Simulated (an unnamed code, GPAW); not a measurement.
## MgHg2P2 (model structure): optical spectrum from first principles

Aim: the dielectric function of MgHg2P2 (model structure), and the optical constants that follow from it. The structure is a model built here, which may or may not match a known phase. It was built so: All Ca replaced by Mg and Cd replaced by Hg in the P-3m1 structure of CaCd2P2. The cell is first relaxed with the unnamed code.

Main program and level: GPAW 26.7.0; DFT, PBE, plane-wave PAW (GPAW data sets), scalar-relativistic, RPA, optical limit.

**1. Set-up**

Symmetry: P-3m1, No. 164, trigonal system. The conventional cell has a = 3.942 Å, b = 3.942 Å, c = 6.480 Å, α = 90.00°, β = 90.00°, γ = 120.00°. Hg has 4 P at 2.41 to 2.57 Å nearest. Nearest to P lie 4 Hg at 2.41 to 2.57 Å and 3 Mg at 2.76 Å. Nearest to Mg lie 6 P at 2.76 Å. All Ca replaced by Mg and Cd replaced by Hg in the P-3m1 structure of CaCd2P2. Farther neighbours are not listed.

As a file:

```cif
data_structure
_symmetry_space_group_name_H-M 'P-3m1'
_symmetry_Int_Tables_number 164
_cell_length_a 3.9420
_cell_length_b 3.9420
_cell_length_c 6.4803
_cell_angle_alpha 90.000
_cell_angle_beta 90.000
_cell_angle_gamma 120.000
_cell_volume 87.21
loop_
_atom_site_label
_atom_site_type_symbol
_atom_site_symmetry_multiplicity
_atom_site_Wyckoff_symbol
_atom_site_fract_x
_atom_site_fract_y
_atom_site_fract_z
_atom_site_occupancy
Hg1 Hg 2 d 0.66667 0.33333 0.36310 1
P1 P 2 d 0.66667 0.33333 0.75950 1
Mg1 Mg 1 a 0.00000 0.00000 0.00000 1
```

**2. Relaxation**

The structure was built or cut out here, so it is relaxed before any spectrum is computed.

This step: DFT, PBE, plane-wave PAW, default files, scalar-relativistic, relaxation (unnamed code).

The input, input.yaml:

```yaml
crystal:
  lattice:
    - [3.9420314187, 0.0, 0.0]
    - [-1.9710157094, 3.4138993511, 0.0]
    - [0.0, 0.0, 6.48034204]
  atoms:
    - { symbol: Hg, position: [0.6666666667, 0.3333333333, 0.3631] }
    - { symbol: Hg, position: [0.3333333333, 0.6666666667, 0.6369] }
    - { symbol: P, position: [0.6666666667, 0.3333333333, 0.7595] }
    - { symbol: P, position: [0.3333333333, 0.6666666667, 0.2405] }
    - { symbol: Mg, position: [0.0, 0.0, 0.0] }
kpoints:
  mp_grid: { grid: [7, 7, 4] }
scf:
  occupations: { method: fermi_dirac, width: 0.05 }
hamiltonian:
  xc: pbe
output:
  forces: true
  stress: true
relax:
  f_tol: 0.02
  max_steps: 50
  cell: {}
```

Run with:

```console
$ dft run input.yaml --threads 1 --pin off --max-ram 4096MiB --backend cpu --events-out ev --progress --plain --runs-dir out
```

Numbers of over 12 decimals in the logs are rounded to 6 here.

Output:

```text
Engine: dft, aarch64-unknown-linux-gnu
Pseudopotentials: kind: paw
Pseudopotential: Hg, paw, valence charge 20, recommended cutoff 420 eV (normal), Hg.paw
Pseudopotential: P, paw, valence charge 5, recommended cutoff 420 eV (normal), P.paw
Pseudopotential: Mg, paw, valence charge 10, recommended cutoff 420 eV (normal), Mg.paw
Functional definition: PBE
  parameter kappa = 0.804
  parameter beta = 0.066725
  exchange = pbe_x(kappa = kappa, mu = beta*pi^2/3)
  correlation = pbe_c(beta = beta)
Crystal: 5 atoms, lattice volume = 87.210 Å³
Basis set: ecut = 420 eV, 1737 PW (Γ), exchange–correlation on 54×54×90 points (8 copies of the dense FFT grid, shifted against one another)
Bands: 36, of which v1, the nominal top of the filled ones, is band 30 counted from 1 (29 counted from 0)
Symmetry: 12 space group operations
Space group: P-3m1 (ITA 164), of the structure as read, at distance tolerance 4.4e-5 Å
k-points: 28 of 196
Non-local potential: Hg, projectors of the file, l = 0: 3, l = 1: 2, l = 2: 2, l = 3: 1
Non-local potential: P, projectors of the file, l = 0: 2, l = 1: 2, l = 2: 2
Non-local potential: Mg, projectors of the file, l = 0: 3, l = 1: 2, l = 2: 1
PAW form: soft (Blöchl's): semilocal exchange-correlation on the pseudo side does not see the compensation charge
PAW one-centre angular grid: Hg, 590 points (default); XC on 64 Gauss nodes
PAW one-centre angular grid: P, 110 points (default); XC on 64 Gauss nodes
PAW one-centre angular grid: Mg, 110 points (default); XC on 64 Gauss nodes
Initial density: superposition of atomic densities (neutral atoms: chi_scale 0, normalization atom), corrected by the library's trained network
Initial wavefunctions: pseudopotential atomic-orbital guess
Functional: x = pbe(κ = 0.804, μ = 0.219515), c = pbe(β = 0.066725)
SCF iter   1: F=—  HF=-31059.934983 eV  |F-HF|=—  |Δ(HF+E_count)|=         —  Δρ=2.71e-3  dr2=1.54e-2  ethr=1.77e-3  ⟨swp⟩=7.0  Hψ=4332  notcnv=0
preconditioner: auto → Kerker (q_TF=auto, 2.563 Å⁻¹)  [metal: Δε(μ)=0.093 eV  Ē_g=10.705 eV  σ=0.050 eV  W_gap=0.41  n_scr=22 (ndim 8)  ℏωp=23.9 eV  f_vac=0.005  D(μ)=0.65/eV (n_scr^D=2)]
SCF iter   2: F=—  HF=-31059.933921 eV  |F-HF|=—  |Δ(HF+E_count)|=   1.06e-3  Δρ=1.54e-3  dr2=5.84e-3  ethr=2.57e-5  ⟨swp⟩=2.0  Hψ=1707  notcnv=0  defer=6
SCF iter   3: F=—  HF=-31059.932755 eV  |F-HF|=—  |Δ(HF+E_count)|=   1.17e-3  Δρ=4.38e-4  dr2=5.07e-4  ethr=9.74e-6  ⟨swp⟩=2.0  Hψ=1157  notcnv=0  defer=6
SCF iter   4: F=—  HF=-31059.932674 eV  |F-HF|=—  |Δ(HF+E_count)|=   8.15e-5  Δρ=1.94e-4  dr2=6.57e-5  ethr=8.45e-7  ⟨swp⟩=2.1  Hψ=1418  notcnv=0  defer=6
SCF iter   5: F=—  HF=-31059.932671 eV  |F-HF|=—  |Δ(HF+E_count)|=   2.11e-6  Δρ=6.47e-5  dr2=6.53e-6  ethr=1.10e-7  ⟨swp⟩=2.1  Hψ=1277  notcnv=0  defer=6
SCF iter   6: F=—  HF=-31059.932673 eV  |F-HF|=—  |Δ(HF+E_count)|=   1.95e-6  Δρ=2.36e-5  dr2=1.25e-6  ethr=1.09e-8  ⟨swp⟩=2.0  Hψ=1398  notcnv=0  defer=6
SCF iter   7: F=-31059.932674 eV  HF=-31059.932674 eV  |F-HF|=4.73e-8  |Δ(HF+E_count)|=   1.54e-7  Δρ=8.47e-6  dr2=9.59e-8  ethr=1.67e-10  ⟨swp⟩=3.2  Hψ=4146  notcnv=0
SCF 1 converged in 7 iterations: F = -31059.932674 eV  dr2 = 9.59e-8
  greatest PAW one-centre occupation: 1.000 electrons in one spin orbital (limit 2), on the Hg atom at site 1 (counted from 0), in its partial waves of l = 0
relax step   1: F+E_penalty+E_count = -31059.93267354 eV  Δ(F+E_penalty+E_count) = +0.000e0 eV  max|allowed force component| = 3.071e0 eV/Å  Δτ_max = 0.0000 Å  P = +27.894 GPa  Ω = 87.210 Å³  (7 SCF iters, dr2 threshold 1.00e-7 eV, accepted)
Crystal: 5 atoms, lattice volume = 99.830 Å³
Basis set: ecut = 420 eV, 1943 PW (Γ), exchange–correlation on 54×54×90 points (8 copies of the dense FFT grid, shifted against one another)
Initial density: handed on by an earlier stage of this run
Initial wavefunctions: those handed on with the density
iter 1 solved again at ethr=1.39e-3 eV; its pass at ethr=3.10e-3 eV (dr2=8.36e-1 eV) is discarded
SCF iter   1: F=—  HF=-31061.812072 eV  |F-HF|=—  |Δ(HF+E_count)|=         —  Δρ=1.52e-2  dr2=8.50e-1  ethr=1.39e-3  ⟨swp⟩=1.0  Hψ=5658  notcnv=0
preconditioner: auto → LDOS  [metal: Δε(μ)=0.064 eV  Ē_g=9.981 eV  σ=0.050 eV  W_gap=0.31  n_scr=22 (ndim 8)  ℏωp=22.3 eV  f_vac=0.021  D(μ)=1.14/eV (n_scr^D=2)  β→1.0]
SCF iter   2: F=—  HF=-31061.834294 eV  |F-HF|=—  |Δ(HF+E_count)|=   2.22e-2  Δρ=1.49e-2  dr2=9.99e-1  ethr=1.39e-3  ⟨swp⟩=4.0  Hψ=2002  notcnv=0
SCF iter   3: F=—  HF=-31061.621259 eV  |F-HF|=—  |Δ(HF+E_count)|=   2.13e-1  Δρ=2.38e-3  dr2=8.64e-3  ethr=1.39e-3  ⟨swp⟩=3.0  Hψ=1772  notcnv=0  defer=26
SCF iter   4: F=—  HF=-31061.619708 eV  |F-HF|=—  |Δ(HF+E_count)|=   1.55e-3  Δρ=5.20e-4  dr2=2.52e-4  ethr=1.44e-5  ⟨swp⟩=2.0  Hψ=1497  notcnv=0  defer=26
SCF iter   5: F=—  HF=-31061.619692 eV  |F-HF|=—  |Δ(HF+E_count)|=   1.66e-5  Δρ=1.90e-4  dr2=2.06e-5  ethr=4.21e-7  ⟨swp⟩=2.1  Hψ=1653  notcnv=0  defer=26
SCF iter   6: F=—  HF=-31061.619695 eV  |F-HF|=—  |Δ(HF+E_count)|=   2.91e-6  Δρ=2.27e-5  dr2=5.19e-7  ethr=3.44e-8  ⟨swp⟩=2.0  Hψ=1735  notcnv=0  defer=26
SCF iter   7: F=-31061.619695 eV  HF=-31061.619695 eV  |F-HF|=1.33e-9  |Δ(HF+E_count)|=   2.64e-7  Δρ=6.37e-6  dr2=5.07e-8  ethr=8.33e-10  ⟨swp⟩=4.9  Hψ=3372  notcnv=0
SCF 2 converged in 7 iterations: F = -31061.619695 eV  dr2 = 5.07e-8
relax step   2: F+E_penalty+E_count = -31061.61969481 eV  Δ(F+E_penalty+E_count) = -1.687e0 eV  max|allowed force component| = 7.273e-1 eV/Å  Δτ_max = 0.1176 Å  P = +6.609 GPa  Ω = 99.830 Å³  energy of the carried Pulay correction = -3.572e-3 eV  (7 SCF iters, dr2 threshold 5.00e-7 eV, accepted)
Crystal: 5 atoms, lattice volume = 105.490 Å³
Basis set: ecut = 420 eV, 2045 PW (Γ), exchange–correlation on 54×54×90 points (8 copies of the dense FFT grid, shifted against one another)
iter 1 solved again at ethr=1.31e-4 eV; its pass at ethr=3.10e-3 eV (dr2=7.85e-2 eV) is discarded
SCF iter   1: F=—  HF=-31061.813504 eV  |F-HF|=—  |Δ(HF+E_count)|=         —  Δρ=5.31e-3  dr2=8.06e-2  ethr=1.31e-4  ⟨swp⟩=2.0  Hψ=5109  notcnv=0
preconditioner: auto → LDOS  [metal: Δε(μ)=0.057 eV  Ē_g=9.493 eV  σ=0.050 eV  W_gap=0.28  n_scr=22 (ndim 8)  ℏωp=21.7 eV  f_vac=0.018  D(μ)=1.04/eV (n_scr^D=2)  β→1.0]
SCF iter   2: F=—  HF=-31061.810532 eV  |F-HF|=—  |Δ(HF+E_count)|=   2.97e-3  Δρ=4.23e-3  dr2=8.02e-2  ethr=1.31e-4  ⟨swp⟩=3.2  Hψ=1922  notcnv=0
SCF iter   3: F=—  HF=-31061.795223 eV  |F-HF|=—  |Δ(HF+E_count)|=   1.53e-2  Δρ=9.81e-4  dr2=4.09e-3  ethr=1.31e-4  ⟨swp⟩=3.1  Hψ=1540  notcnv=0  defer=26
SCF iter   4: F=—  HF=-31061.794371 eV  |F-HF|=—  |Δ(HF+E_count)|=   8.52e-4  Δρ=2.47e-4  dr2=3.31e-5  ethr=6.82e-6  ⟨swp⟩=2.2  Hψ=1441  notcnv=0  defer=26
SCF iter   5: F=—  HF=-31061.794424 eV  |F-HF|=—  |Δ(HF+E_count)|=   5.37e-5  Δρ=7.47e-5  dr2=3.53e-6  ethr=5.51e-8  ⟨swp⟩=2.7  Hψ=1535  notcnv=0  defer=26
SCF iter   6: F=-31061.794425 eV  HF=-31061.794425 eV  |F-HF|=4.98e-8  |Δ(HF+E_count)|=   5.95e-7  Δρ=1.07e-5  dr2=9.52e-8  ethr=8.33e-10  ⟨swp⟩=5.0  Hψ=3662  notcnv=0
SCF 3 converged in 6 iterations: F = -31061.794425 eV  dr2 = 9.52e-8
relax step   3: F+E_penalty+E_count = -31061.79442497 eV  Δ(F+E_penalty+E_count) = -1.747e-1 eV  max|allowed force component| = 3.550e-1 eV/Å  Δτ_max = 0.0437 Å  P = +1.702 GPa  Ω = 105.490 Å³  energy of the carried Pulay correction = -5.024e-3 eV  (6 SCF iters, dr2 threshold 5.00e-7 eV, accepted)
[...]
relax step   4: F+E_penalty+E_count = -31061.82556719 eV  Δ(F+E_penalty+E_count) = -3.114e-2 eV  max|allowed force component| = 6.103e-2 eV/Å  Δτ_max = 0.0483 Å  P = +0.216 GPa  Ω = 106.905 Å³  energy of the carried Pulay correction = -5.374e-3 eV  (6 SCF iters, dr2 threshold 5.00e-7 eV, accepted)
[...]
relax step   5: F+E_penalty+E_count = -31061.82644462 eV  Δ(F+E_penalty+E_count) = -8.774e-4 eV  max|allowed force component| = 1.589e-3 eV/Å  Δτ_max = 0.0112 Å  P = -0.001 GPa  Ω = 107.114 Å³  energy of the carried Pulay correction = -5.425e-3 eV  (5 SCF iters, dr2 threshold 2.33e-7 eV, accepted)
[...]
relax step   6: F+E_penalty+E_count = -31061.83525083 eV  Δ(F+E_penalty+E_count) = -8.806e-3 eV  max|allowed force component| = 9.487e-4 eV/Å  Δτ_max = 0.0000 Å  P = +0.121 GPa  Ω = 107.114 Å³  stress off target by 1.22e-1 GPa  SCF on the basis re-selected at this cell (its energy is not comparable with the rows above)  (7 SCF iters)
[...]
relax step   7: F+E_penalty+E_count = -31061.83528862 eV  Δ(F+E_penalty+E_count) = -3.779e-5 eV  max|allowed force component| = 2.515e-3 eV/Å  Δτ_max = 0.0008 Å  P = +0.002 GPa  Ω = 107.336 Å³  energy of the carried Pulay correction = -4.407e-5 eV  (5 SCF iters, dr2 threshold 3.74e-8 eV, accepted)
iter 1 solved again at ethr=7.30e-8 eV; its pass at ethr=3.10e-3 eV (dr2=4.38e-5 eV) is discarded
SCF iter   1: F=—  HF=-31061.835260 eV  |F-HF|=—  |Δ(HF+E_count)|=         —  Δρ=6.97e-5  dr2=1.17e-7  ethr=7.30e-8  ⟨swp⟩=4.0  Hψ=6956  notcnv=0
preconditioner: auto → LDOS  [metal: Δε(μ)=0.080 eV  Ē_g=9.251 eV  σ=0.050 eV  W_gap=0.35  n_scr=22 (ndim 8)  ℏωp=21.5 eV  f_vac=0.019  D(μ)=1.12/eV (n_scr^D=2)  β→1.0]
SCF iter   2: F=—  HF=-31061.835330 eV  |F-HF|=—  |Δ(HF+E_count)|=   6.99e-5  Δρ=2.41e-6  dr2=7.77e-9  ethr=1.95e-10  ⟨swp⟩=3.8  Hψ=2217  notcnv=0
SCF iter   3: F=—  HF=-31061.835330 eV  |F-HF|=—  |Δ(HF+E_count)|=  9.46e-10  Δρ=1.84e-6  dr2=4.82e-9  ethr=1.30e-11  ⟨swp⟩=2.1  Hψ=1832  notcnv=0
SCF iter   4: F=—  HF=-31061.835330 eV  |F-HF|=—  |Δ(HF+E_count)|=  8.99e-10  Δρ=7.81e-7  dr2=7.61e-10  ethr=8.04e-12  ⟨swp⟩=3.0  Hψ=1486  notcnv=0
SCF iter   5: F=—  HF=-31061.835330 eV  |F-HF|=—  |Δ(HF+E_count)|=  1.93e-10  Δρ=1.60e-7  dr2=6.82e-11  ethr=1.27e-12  ⟨swp⟩=2.0  Hψ=1452  notcnv=0
SCF iter   6: F=-31061.835330 eV  HF=-31061.835330 eV  |F-HF|=7.28e-12  |Δ(HF+E_count)|=  2.18e-11  Δρ=2.99e-8  dr2=1.25e-12  ethr=1.00e-12  ⟨swp⟩=4.8  Hψ=3302  notcnv=0
SCF 8 converged in 6 iterations: F = -31061.835330 eV  dr2 = 1.25e-12
relax step   8: F+E_penalty+E_count = -31061.83533013 eV  Δ(F+E_penalty+E_count) = -4.151e-5 eV  max|allowed force component| = 2.514e-3 eV/Å  Δτ_max = 0.0000 Å  P = +0.002 GPa  Ω = 107.336 Å³  stress off target by 9.34e-3 GPa  SCF on the basis re-selected at this cell (its energy is not comparable with the rows above)  (6 SCF iters)
basis re-selected at this cell: Δ(F+E_penalty+E_count) = -4.151e-5 eV, ΔP = -0.000 GPa vs the last step (what re-selecting the basis moved, of the pressure what is left beyond the Pulay correction that the steps carried, after the strain that the cell walked since its last selection, with what the two solves' SCF thresholds leave and, on support functions, any second-order correction that the steps lacked; it is no m [...]
SCF converged after 6 iterations
Free energy (F): -31061.835330 eV
Harris-Foulkes:  -31061.835330 eV  (|F-HF|=7.28e-12)
Internal energy: -31061.826141 eV  (E = F + TS)
E sigma→0 (E₀):  -31061.830735 eV
Entropy (-TS):   -0.009189 eV (-1.838 meV/atom)
Fermi energy:    10.222366 eV
--- Per-component energies (eV) ---
  E_band       = -1236.809505
  E_kinetic    = 1419.775923
  E_local      = -8150.902933  (includes V_loc(G=0)·N_el)
  E_nonlocal   = 307.320093
  E_hartree    = 3396.855881
  E_xc         = -591.775689
  E_vxc        = -682.333467  (∫ρ·V_xc dr)
  E_paw        = -21319.225152  (= ΣΔE_a)
  E_vpaw       = -924.382840  (= ΣTr[D̂ρ^β])
  E_aug_tail   = 0.001856  (compensation charges beyond the density's cutoff)
  E_ewald      = -6123.876121
  E_smearing   = -0.009189  (= −TS)
  E_closure    = -0.000000  (closes the sum)
  Σ components = -31061.835330   (vs F -31061.835330, Δ=0.00e0)
--- Forces (eV/Å), atoms counted from 1 ---
  atom   1  Hg    -0.00000000    -0.00000000    -0.00251428
  atom   2  Hg     0.00000000     0.00000000     0.00251428
  atom   3  P     -0.00000000     0.00000000    -0.00066882
  atom   4  P      0.00000000    -0.00000000     0.00066882
  atom   5  Mg     0.00000000     0.00000000     0.00000000
  max |Σ_I F_I| component: 2.78e-17 eV/Å
--- Stress (GPa, compression-positive) ---
        0.006999       0.000000       0.000000
       -0.000000       0.006999       0.000000
        0.000000       0.000000      -0.009345
  P = ⅓ Tr σ = 0.0016 GPa (0.016 kbar)
--- Relaxed structure (6 steps of the walk, 6 accepted, 2 SCFs on fresh bases) ---
  F+E_penalty+E_count = -31061.83533013 eV   max|allowed force component| = 2.514e-3 eV/Å   (the final SCF, on the basis selected at the relaxed cell)
  cell:  # Å, volume = 107.3360 Å³
    - [4.208047, 3.081558745087579e-11, 0]
    - [-2.104024, 3.644276, 0]
    - [0, 0, 6.999283]
  atoms:
    - { symbol: Hg, position: [0.666667, 0.333333, 0.357148] }
    - { symbol: Hg, position: [0.333333, 0.666667, 0.642852] }
    - { symbol: P, position: [0.666667, 0.333333, 0.791324] }
    - { symbol: P, position: [0.333333, 0.666667, 0.208676] }
    - { symbol: Mg, position: [0, 0, 0] }
```

Run time: 31 s. Hardware: 1 thread of Arm Neoverse V2, shared host; peak memory 0.41 GiB.

Step by step:

```
step  energy less that of the first step (eV)  largest force component (eV/Å)  pressure (GPa)  volume (Å³)
   1                                   0.0000                          3.0712           27.89        87.21
   2                                  -1.6870                          0.7273            6.61        99.83
   3                                  -1.8618                          0.3550            1.70       105.49
   4                                  -1.8929                          0.0610            0.22       106.91
   5                                  -1.8938                          0.0016            0.00       107.11
  6*                                  -1.9026                          0.0009            0.12       107.11
   7                                  -1.9026                          0.0025            0.00       107.34
  8*                                  -1.9027                          0.0025            0.00       107.34
```

Relaxation steps marked * repeat the geometry before them on a plane-wave basis chosen anew for their cell, so energy and pressure can jump there.

Forces are held to the 12 operations that the run works with; a distortion that breaks them can't arise in this run.

```csv
"conventional cell, symmetrised",before,after,change
a (Å),3.942,4.208,+6.7 %
b (Å),3.942,4.208,+6.7 %
c (Å),6.480,6.999,+8.0 %
volume (Å³/atom),17.44,21.47,+23.1 %
```

The atoms that moved most (Å, as changes of fractional coordinates times the final cell):

```csv
atom,dx,dy,dz,length
P4,0.000,0.000,-0.223,0.223
P3,0.000,0.000,0.223,0.223
Hg1,0.000,0.000,-0.042,0.042
Hg2,0.000,0.000,0.042,0.042
```

The relaxed structure:

```xyz
5
Lattice="4.2080 0.0000 0.0000 -2.1040 3.6443 0.0000 0.0000 0.0000 6.9993" Properties=species:S:1:pos:R:3 pbc="T T T"
Hg    2.1040    1.2148    2.4998
Hg    0.0000    2.4295    4.4995
P     2.1040    1.2148    5.5387
P     0.0000    2.4295    1.4606
Mg    0.0000    0.0000    0.0000
```

The relaxation ends with a largest force component of 0.0025 eV/Å and a pressure of 0.00 GPa.

(Continued in part 2 of 3.)

[Machine, clock and banner lines and Python warnings are left out of the logs.]

[Logs are printed without paths, hosts, clocks, repeated set-up lines and the standing remarks that a program may print on its own settings, such as how far it seeks lower states.]

[Hosts, paths, dates, database ids (printed as entryN), source tags and the programs' standing remarks are cut or masked in the printed files.]
